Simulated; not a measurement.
# CaS (Oldhamite, Fm-3m): from the cell to its phonons

How does CaS (Oldhamite, Fm-3m) vibrate, and is this structure a minimum?

Main program and level: unnamed code; DFT PBE, scalar-relativistic, plane waves, PAW; PAW set soft_1.

The database entry behind the starting cell differs from later determinations by our own check (0.1 to 0.3 % short, probably kX units), so it need not match the best structure at ambient conditions.

### 1. Set-up

It takes space group Fm-3m (No. 225, cubic). The conventional cell has a = 5.686 Å, b = 5.686 Å, c = 5.686 Å, α = 90.00°, β = 90.00°, γ = 90.00°. Ca has 6 S at 2.84 Å nearest. Nearest to S lie 6 Ca at 2.84 Å. Farther neighbours and most contacts between anions are not listed.

### 2. Bringing the structure to rest

Harmonic phonons are second derivatives at a point where the forces vanish, and they are wanted at zero stress, so atoms and cell are relaxed first.

input.yaml

```yaml
crystal:
  lattice:
    - [0.0, 2.843, 2.843]
    - [2.843, 0.0, 2.843]
    - [2.843, 2.843, 0.0]
  atoms:
    - { symbol: Ca, position: [0.0, 0.0, 0.0] }
    - { symbol: S, position: [0.5, 0.5, 0.5] }
kpoints:
  mp_grid: { grid: [8, 8, 8] }
hamiltonian:
  xc: pbe
  pseudopotentials: { kind: paw, paw: { folder: soft_1 } }
scf:
  occupations: { method: gaussian, width: 0.02 }
output:
  forces: true
  stress: true
  eigenvalues: true
relax:
  adjacent_minimum: "off"
  f_tol: 0.005
  max_steps: 80
  cell: { stress_tol: 0.05 }
```

The run is started by

```console
$ dft run input.yaml --threads 4 --pin off --max-ram 10240MiB --backend cpu --events-out ev --progress --plain --runs-dir out
```

Numbers of over 12 decimals in the logs are rounded to 6 here.

The program printed:

```text
Engine: dft, aarch64-unknown-linux-gnu
Pseudopotentials: kind: paw
Pseudopotential: Ca, paw, valence charge 10, recommended cutoff 420 eV (normal), soft_1/Ca.paw
Pseudopotential: S, paw, valence charge 6, recommended cutoff 420 eV (normal), soft_1/S.paw
Functional definition: PBE
  parameter kappa = 0.804
  parameter beta = 0.066725
  exchange = pbe_x(kappa = kappa, mu = beta*pi^2/3)
  correlation = pbe_c(beta = beta)
Crystal: 2 atoms, lattice volume = 45.958 Å³
Basis set: ecut = 420 eV, 893 PW (Γ), exchange–correlation on 54×54×54 points (8 copies of the dense FFT grid, shifted against one another)
Bands: 12, of which v1, the nominal top of the filled ones, is band 8 counted from 1 (7 counted from 0)
Symmetry: 48 space group operations
Space group: Fm-3m (ITA 225), of the structure as read, at distance tolerance 3.6e-5 Å
k-points: 29 of 512
Non-local potential: Ca, projectors of the file, l = 0: 3, l = 1: 2, l = 2: 2
Non-local potential: S, projectors of the file, l = 0: 2, l = 1: 2, l = 2: 1
PAW form: soft (Blöchl's): semilocal exchange-correlation on the pseudo side does not see the compensation charge
PAW one-centre angular grid: Ca, 110 points (default); XC on 64 Gauss nodes
PAW one-centre angular grid: S, 110 points (default); XC on 64 Gauss nodes
Initial density: superposition of atomic densities (chi_scale 0.1, normalization cell, long waves kept (reshape's long-wave potential 0.00 eV rms))
Initial wavefunctions: pseudopotential atomic-orbital guess
Functional: x = pbe(κ = 0.804, μ = 0.219515), c = pbe(β = 0.066725)
SCF iter   1: F=—  HF=-2723.534388 eV  |F-HF|=—  |Δ(HF+E_count)|=         —  Δρ=3.60e-2  dr2=7.97e-1  ethr=3.10e-3  ⟨swp⟩=8.0  Hψ=2683  notcnv=0
preconditioner: auto → none  [insulator: Δε(μ)=1.700 eV  Ē_g=8.358 eV  σ=0.020 eV  W_gap=1.00  n_scr=14 (ndim 8)  ℏωp=15.5 eV  f_vac=0.000  D(μ)=0.00/eV (n_scr^D=0)  ε∞_Penn≈4.4]
SCF iter   2: F=—  HF=-2723.262450 eV  |F-HF|=—  |Δ(HF+E_count)|=   2.72e-1  Δρ=1.32e-2  dr2=1.06e-1  ethr=3.10e-3  ⟨swp⟩=2.9  Hψ=989  notcnv=0
SCF iter   3: F=—  HF=-2723.257280 eV  |F-HF|=—  |Δ(HF+E_count)|=   5.17e-3  Δρ=6.39e-3  dr2=1.41e-2  ethr=6.63e-4  ⟨swp⟩=2.1  Hψ=573  notcnv=0
SCF iter   4: F=—  HF=-2723.261831 eV  |F-HF|=—  |Δ(HF+E_count)|=   4.55e-3  Δρ=1.77e-3  dr2=1.13e-3  ethr=8.79e-5  ⟨swp⟩=2.6  Hψ=587  notcnv=0
SCF iter   5: F=—  HF=-2723.262584 eV  |F-HF|=—  |Δ(HF+E_count)|=   7.52e-4  Δρ=1.37e-4  dr2=9.29e-6  ethr=7.07e-6  ⟨swp⟩=2.0  Hψ=560  notcnv=0
SCF iter   6: F=—  HF=-2723.262601 eV  |F-HF|=—  |Δ(HF+E_count)|=   1.76e-5  Δρ=4.92e-5  dr2=1.61e-6  ethr=5.81e-8  ⟨swp⟩=2.0  Hψ=551  notcnv=0
SCF iter   7: F=-2723.262600 eV  HF=-2723.262601 eV  |F-HF|=4.53e-8  |Δ(HF+E_count)|=   5.76e-7  Δρ=8.22e-6  dr2=4.98e-8  ethr=6.25e-10  ⟨swp⟩=3.9  Hψ=1693  notcnv=0
SCF 1 converged in 7 iterations: F = -2723.262600 eV  dr2 = 4.98e-8
  greatest PAW one-centre occupation: 0.995 electrons in one spin orbital (limit 2), on the Ca atom at site 0 (counted from 0), in its partial waves of l = 0
relax step   1: F+E_penalty+E_count = -2723.26260046 eV  Δ(F+E_penalty+E_count) = +0.000e0 eV  max|allowed force component| = 5.884e-30 eV/Å  Δτ_max = 0.0000 Å  P = +0.789 GPa  Ω = 45.958 Å³  (7 SCF iters, dr2 threshold 1.00e-7 eV, accepted)
Crystal: 2 atoms, lattice volume = 46.919 Å³
Basis set: ecut = 420 eV, 941 PW (Γ), exchange–correlation on 54×54×54 points (8 copies of the dense FFT grid, shifted against one another)
Initial density: handed on by an earlier stage of this run
Initial wavefunctions: those handed on with the density
iter 1 solved again at ethr=2.61e-6 eV; its pass at ethr=3.10e-3 eV (dr2=4.18e-4 eV) is discarded
SCF iter   1: F=—  HF=-2723.263770 eV  |F-HF|=—  |Δ(HF+E_count)|=         —  Δρ=6.65e-4  dr2=4.33e-4  ethr=2.61e-6  ⟨swp⟩=2.0  Hψ=2878  notcnv=0
preconditioner: auto → none  [insulator: Δε(μ)=2.415 eV  Ē_g=9.215 eV  σ=0.020 eV  W_gap=1.00  n_scr=14 (ndim 8)  ℏωp=15.3 eV  f_vac=0.000  D(μ)=0.00/eV (n_scr^D=0)  ε∞_Penn≈3.8]
SCF iter   2: F=—  HF=-2723.263651 eV  |F-HF|=—  |Δ(HF+E_count)|=   1.19e-4  Δρ=3.67e-4  dr2=7.24e-5  ethr=2.61e-6  ⟨swp⟩=2.0  Hψ=662  notcnv=0
SCF iter   3: F=—  HF=-2723.263662 eV  |F-HF|=—  |Δ(HF+E_count)|=   1.19e-5  Δρ=1.43e-4  dr2=1.02e-5  ethr=4.52e-7  ⟨swp⟩=2.0  Hψ=453  notcnv=0
SCF iter   4: F=—  HF=-2723.263666 eV  |F-HF|=—  |Δ(HF+E_count)|=   3.55e-6  Δρ=2.68e-5  dr2=3.14e-7  ethr=6.36e-8  ⟨swp⟩=2.2  Hψ=487  notcnv=0
SCF iter   5: F=-2723.263666 eV  HF=-2723.263666 eV  |F-HF|=1.24e-8  |Δ(HF+E_count)|=   3.43e-7  Δρ=7.37e-6  dr2=1.30e-8  ethr=1.25e-9  ⟨swp⟩=5.3  Hψ=1660  notcnv=0
SCF 2 converged in 5 iterations: F = -2723.263666 eV  dr2 = 1.30e-8
relax step   2: F+E_penalty+E_count = -2723.26366636 eV  Δ(F+E_penalty+E_count) = -1.066e-3 eV  max|allowed force component| = 3.106e-30 eV/Å  Δτ_max = 0.0000 Å  P = -0.405 GPa  Ω = 46.919 Å³  energy of the carried Pulay correction = -2.325e-5 eV  (5 SCF iters, dr2 threshold 2.00e-7 eV, accepted)
Crystal: 2 atoms, lattice volume = 46.588 Å³
iter 1 solved again at ethr=3.07e-7 eV; its pass at ethr=3.10e-3 eV (dr2=4.92e-5 eV) is discarded
SCF iter   1: F=—  HF=-2723.264108 eV  |F-HF|=—  |Δ(HF+E_count)|=         —  Δρ=2.29e-4  dr2=5.11e-5  ethr=3.07e-7  ⟨swp⟩=2.0  Hψ=2845  notcnv=0
preconditioner: auto → none  [insulator: Δε(μ)=2.374 eV  Ē_g=9.215 eV  σ=0.020 eV  W_gap=1.00  n_scr=14 (ndim 8)  ℏωp=15.4 eV  f_vac=0.000  D(μ)=0.00/eV (n_scr^D=0)  ε∞_Penn≈3.8]
SCF iter   2: F=—  HF=-2723.264104 eV  |F-HF|=—  |Δ(HF+E_count)|=   4.33e-6  Δρ=1.26e-4  dr2=8.34e-6  ethr=3.07e-7  ⟨swp⟩=2.0  Hψ=548  notcnv=0
SCF iter   3: F=—  HF=-2723.264103 eV  |F-HF|=—  |Δ(HF+E_count)|=   2.57e-7  Δρ=4.87e-5  dr2=1.16e-6  ethr=5.21e-8  ⟨swp⟩=2.0  Hψ=453  notcnv=0
SCF iter   4: F=-2723.264104 eV  HF=-2723.264104 eV  |F-HF|=2.86e-8  |Δ(HF+E_count)|=   3.36e-7  Δρ=9.24e-6  dr2=3.53e-8  ethr=1.25e-9  ⟨swp⟩=6.4  Hψ=1822  notcnv=0
SCF 3 converged in 4 iterations: F = -2723.264104 eV  dr2 = 3.53e-8
relax step   3: F+E_penalty+E_count = -2723.26410363 eV  Δ(F+E_penalty+E_count) = -4.373e-4 eV  max|allowed force component| = 2.194e-30 eV/Å  Δτ_max = 0.0000 Å  P = -0.008 GPa  Ω = 46.588 Å³  energy of the carried Pulay correction = -1.530e-5 eV  (4 SCF iters, dr2 threshold 2.00e-7 eV, accepted)
Initial wavefunctions: pseudopotential atomic-orbital guess (no wavefunctions were taken with the density)
iter 1 solved again at ethr=1.56e-6 eV; its pass at ethr=3.10e-3 eV (dr2=2.50e-4 eV) is discarded
SCF iter   1: F=—  HF=-2723.264108 eV  |F-HF|=—  |Δ(HF+E_count)|=         —  Δρ=1.58e-5  dr2=6.00e-8  ethr=1.56e-6  ⟨swp⟩=2.7  Hψ=3563  notcnv=0
eigensolver tolerance schedule: the retry pair's looser diagonalisation over-reported the residual by 4169.08 of it (diagonalisation noise at an unbounded share of the residual, at the tolerance the schedule requests for it); recorded, not acted on — ethr = c·dr2/N_el stays at c = 1.0e-1
preconditioner: auto → none  [insulator: Δε(μ)=2.381 eV  Ē_g=9.222 eV  σ=0.020 eV  W_gap=1.00  n_scr=14 (ndim 8)  ℏωp=15.4 eV  f_vac=0.000  D(μ)=0.00/eV (n_scr^D=0)  ε∞_Penn≈3.8]
SCF iter   2: F=—  HF=-2723.264119 eV  |F-HF|=—  |Δ(HF+E_count)|=   1.08e-5  Δρ=8.57e-6  dr2=1.96e-8  ethr=3.75e-10  ⟨swp⟩=3.0  Hψ=652  notcnv=0
SCF iter   3: F=—  HF=-2723.264119 eV  |F-HF|=—  |Δ(HF+E_count)|=   1.58e-7  Δρ=4.40e-6  dr2=3.39e-9  ethr=1.22e-10  ⟨swp⟩=2.0  Hψ=451  notcnv=0
SCF iter   4: F=—  HF=-2723.264119 eV  |F-HF|=—  |Δ(HF+E_count)|=   7.12e-8  Δρ=1.75e-6  dr2=9.23e-10  ethr=2.12e-11  ⟨swp⟩=2.5  Hψ=520  notcnv=0
SCF iter   5: F=—  HF=-2723.264119 eV  |F-HF|=—  |Δ(HF+E_count)|=   1.11e-8  Δρ=5.78e-7  dr2=2.13e-10  ethr=5.77e-12  ⟨swp⟩=2.1  Hψ=438  notcnv=0
SCF iter   6: F=-2723.264119 eV  HF=-2723.264119 eV  |F-HF|=1.09e-11  |Δ(HF+E_count)|=  2.69e-10  Δρ=1.53e-7  dr2=1.62e-11  ethr=1.00e-12  ⟨swp⟩=4.9  Hψ=1559  notcnv=0
SCF 4 converged in 6 iterations: F = -2723.264119 eV  dr2 = 1.62e-11
relax step   4: F+E_penalty+E_count = -2723.26411942 eV  Δ(F+E_penalty+E_count) = -1.579e-5 eV  max|allowed force component| = 1.693e-30 eV/Å  Δτ_max = 0.0000 Å  P = -0.008 GPa  Ω = 46.588 Å³  stress off target by 8.18e-3 GPa  SCF on the basis re-selected at this cell (its energy is not comparable with the rows above)  (6 SCF iters)
basis re-selected at this cell: Δ(F+E_penalty+E_count) = -1.579e-5 eV, ΔP = +0.000 GPa vs the last step (what re-selecting the basis moved, of the pressure what is left beyond the Pulay correction that the steps carried, after the strain that the cell walked since its last selection, with what the two solves' SCF thresholds leave and, on support functions, any second-order correction that the steps lacked; it is no m [...]
SCF converged after 6 iterations
Free energy (F): -2723.264119 eV
Harris-Foulkes:  -2723.264119 eV  (|F-HF|=1.09e-11)
Internal energy: -2723.264119 eV  (E = F + TS)
E sigma→0 (E₀):  -2723.264119 eV
Fermi energy:    7.082682 eV
--- Per-component energies (eV) ---
  E_band       = -135.979946
  E_kinetic    = 361.106986
  E_local      = -835.147477  (includes V_loc(G=0)·N_el)
  E_nonlocal   = 124.161532
  E_hartree    = 269.589264
  E_xc         = -218.403382
  E_vxc        = -243.556813  (∫ρ·V_xc dr)
  E_paw        = -1473.764580  (= ΣΔE_a)
  E_vpaw       = -81.722671  (= ΣTr[D̂ρ^β])
  E_aug_tail   = -0.000005  (compensation charges beyond the density's cutoff)
  E_ewald      = -950.806458
  E_smearing   = -0.000000  (= −TS)
  E_closure    = -0.000000  (closes the sum)
  Σ components = -2723.264119   (vs F -2723.264119, Δ=0.00e0)
--- Forces (eV/Å), atoms counted from 1 ---
  atom   1  Ca    -0.00000000     0.00000000    -0.00000000
  atom   2  S      0.00000000     0.00000000    -0.00000000
  max |Σ_I F_I| component: 2.40e-30 eV/Å
--- Stress (GPa, compression-positive) ---
       -0.008181      -0.000000      -0.000000
       -0.000000      -0.008181      -0.000000
       -0.000000      -0.000000      -0.008181
  P = ⅓ Tr σ = -0.0082 GPa (-0.082 kbar)
--- Band table (eV; the first three rows and the last of 29) ---
  k-point 0: bands = [... 4 lower, -5.3989, 5.8924, 5.8924, 5.8924, 9.9906, 10.0563, 10.0563, 10.0563]
  k-point 1: bands = [... 4 lower, -5.2941, 5.2392, 5.6724, 5.6724, 10.0422, 10.2811, 10.2811, 10.7650]
  k-point 2: bands = [... 4 lower, -5.0284, 4.0888, 5.2378, 5.2378, 10.1677, 10.8515, 10.8515, 12.0342]
  k-point 28: bands = [... 4 lower, -4.6749, 4.1293, 4.1293, 4.3645, 10.7058, 10.7058, 11.8554, 12.2725]
--- Relaxed structure (3 steps of the walk, 3 accepted, 1 SCFs on fresh bases) ---
  F+E_penalty+E_count = -2723.26411942 eV   max|allowed force component| = 1.693e-30 eV/Å   (the final SCF, on the basis selected at the relaxed cell)
  cell:  # Å, volume = 46.5883 Å³
    - [0, 2.855940, 2.855940]
    - [2.855940, 0, 2.855940]
    - [2.855940, 2.855940, 0]
  atoms:
    - { symbol: Ca, position: [0, 0, 0] }
    - { symbol: S, position: [0.5, 0.5, 0.5] }
```

The job ended after 1.6 s (4 threads of Arm Neoverse V1, shared host; peak memory 0.3 GiB).

The steps of the relaxation:

```csv
step,energy less that of the first step (eV),largest force component (eV/Å),pressure (GPa),volume (Å³)
1,0.0000,0.0000,0.79,45.96
2,-0.0011,0.0000,-0.41,46.92
3,-0.0015,0.0000,-0.01,46.59
4*,-0.0015,0.0000,-0.01,46.59
```

Relaxation steps marked * repeat the geometry before them on a plane-wave basis chosen anew for their cell, so energy and pressure can jump there.

Forces are held to the 48 operations that the run works with; a distortion that breaks them can't arise in this run.

```csv
"conventional cell, symmetrised",before,after,change
a (Å),5.686,5.712,+0.5 %
b (Å),5.686,5.712,+0.5 %
c (Å),5.686,5.712,+0.5 %
volume (Å³/atom),22.98,23.29,+1.4 %
```

The relaxed structure:

```xyz
2
Lattice="0.0000 2.8559 2.8559 2.8559 0.0000 2.8559 2.8559 2.8559 0.0000" Properties=species:S:1:pos:R:3 pbc="T T T"
Ca    0.0000    0.0000    0.0000
S     2.8559    2.8559    2.8559
```

This step gave:

```yaml
pressure: -0.008181 GPa
gap_on_the_k_mesh: 2.381 eV
volume_per_atom: 23.29 Å³
direct_gap_on_mesh: 3.181 eV
```

In this step the volume went from 22.98 to 23.29 Å³/atom.

### 3. Relaxing to small forces for the phonons

Phonons need a cell at rest on their own settings, so the relaxation is repeated with tight tolerances on forces and stress on the k mesh and occupations of the first response run.

input.yaml, the sections that differ from step 2:

```yaml
crystal:
  lattice:
    - [0.0, 2.8559400276, 2.8559400276]
    - [2.8559400276, 0.0, 2.8559400276]
    - [2.8559400276, 2.8559400276, 0.0]
  atoms:
    - { symbol: Ca, position: [0.0, 0.0, 0.0] }
    - { symbol: S, position: [0.5, 0.5, 0.5] }
scf:
  occupations: { method: fixed }
relax:
  adjacent_minimum: "off"
  f_tol: 0.001
  max_steps: 60
  cell: { stress_tol: 0.01 }
# kpoints, hamiltonian, output: as in step 2
```

The program printed:

```text
[...]
Crystal: 2 atoms, lattice volume = 46.588 Å³
Basis set: ecut = 420 eV, 941 PW (Γ), exchange–correlation on 54×54×54 points (8 copies of the dense FFT grid, shifted against one another)
Bands: 12, of which v1, the nominal top of the filled ones, is band 8 counted from 1 (7 counted from 0)
Symmetry: 48 space group operations
[...]
k-points: 29 of 512
[...]
k-point 28: bands = [... 4 lower, -4.6749, 4.1293, 4.1293, 4.3645, 10.7058, 10.7058, 11.8554, 12.2725]
--- Relaxed structure (1 steps of the walk, 1 accepted, 1 SCFs on fresh bases) ---
[...]
cell:  # Å, volume = 46.5883 Å³
    - [0.0, 2.8559400276, 2.8559400276]
    - [2.8559400276, 0.0, 2.8559400276]
    - [2.8559400276, 2.8559400276, 0.0]
  atoms:
    - { symbol: Ca, position: [0.0, 0.0, 0.0] }
    - { symbol: S, position: [0.500000, 0.500000, 0.500000] }
[key lines of the parts left out:]
SCF converged after 6 iterations
Free energy (F): -2723.264119 eV
Fermi energy:    5.892362 eV
P = ⅓ Tr σ = -0.0082 GPa (-0.082 kbar)
```

Run time: 0.93 s. Hardware: 4 threads; peak memory 0.29 GiB; 2.9 s of CPU time.

Little changed from the start: no atom moved by 0.005 Å and no cell edge by 0.1 %.

This step gave:

- pressure: -0.008183 GPa

The forces vanish by symmetry and the pressure is -0.008 GPa, within the tolerances set. The cell now holds 23.29 Å³/atom.

[end of part 1 of 3]

[Logs are printed without paths, hosts, clocks, repeated set-up lines and the standing remarks that a program may print on its own settings, such as how far it seeks lower states.]

[Hosts, paths, dates, database ids (printed as entryN), source tags and the programs' standing remarks are cut or masked in the printed files.]
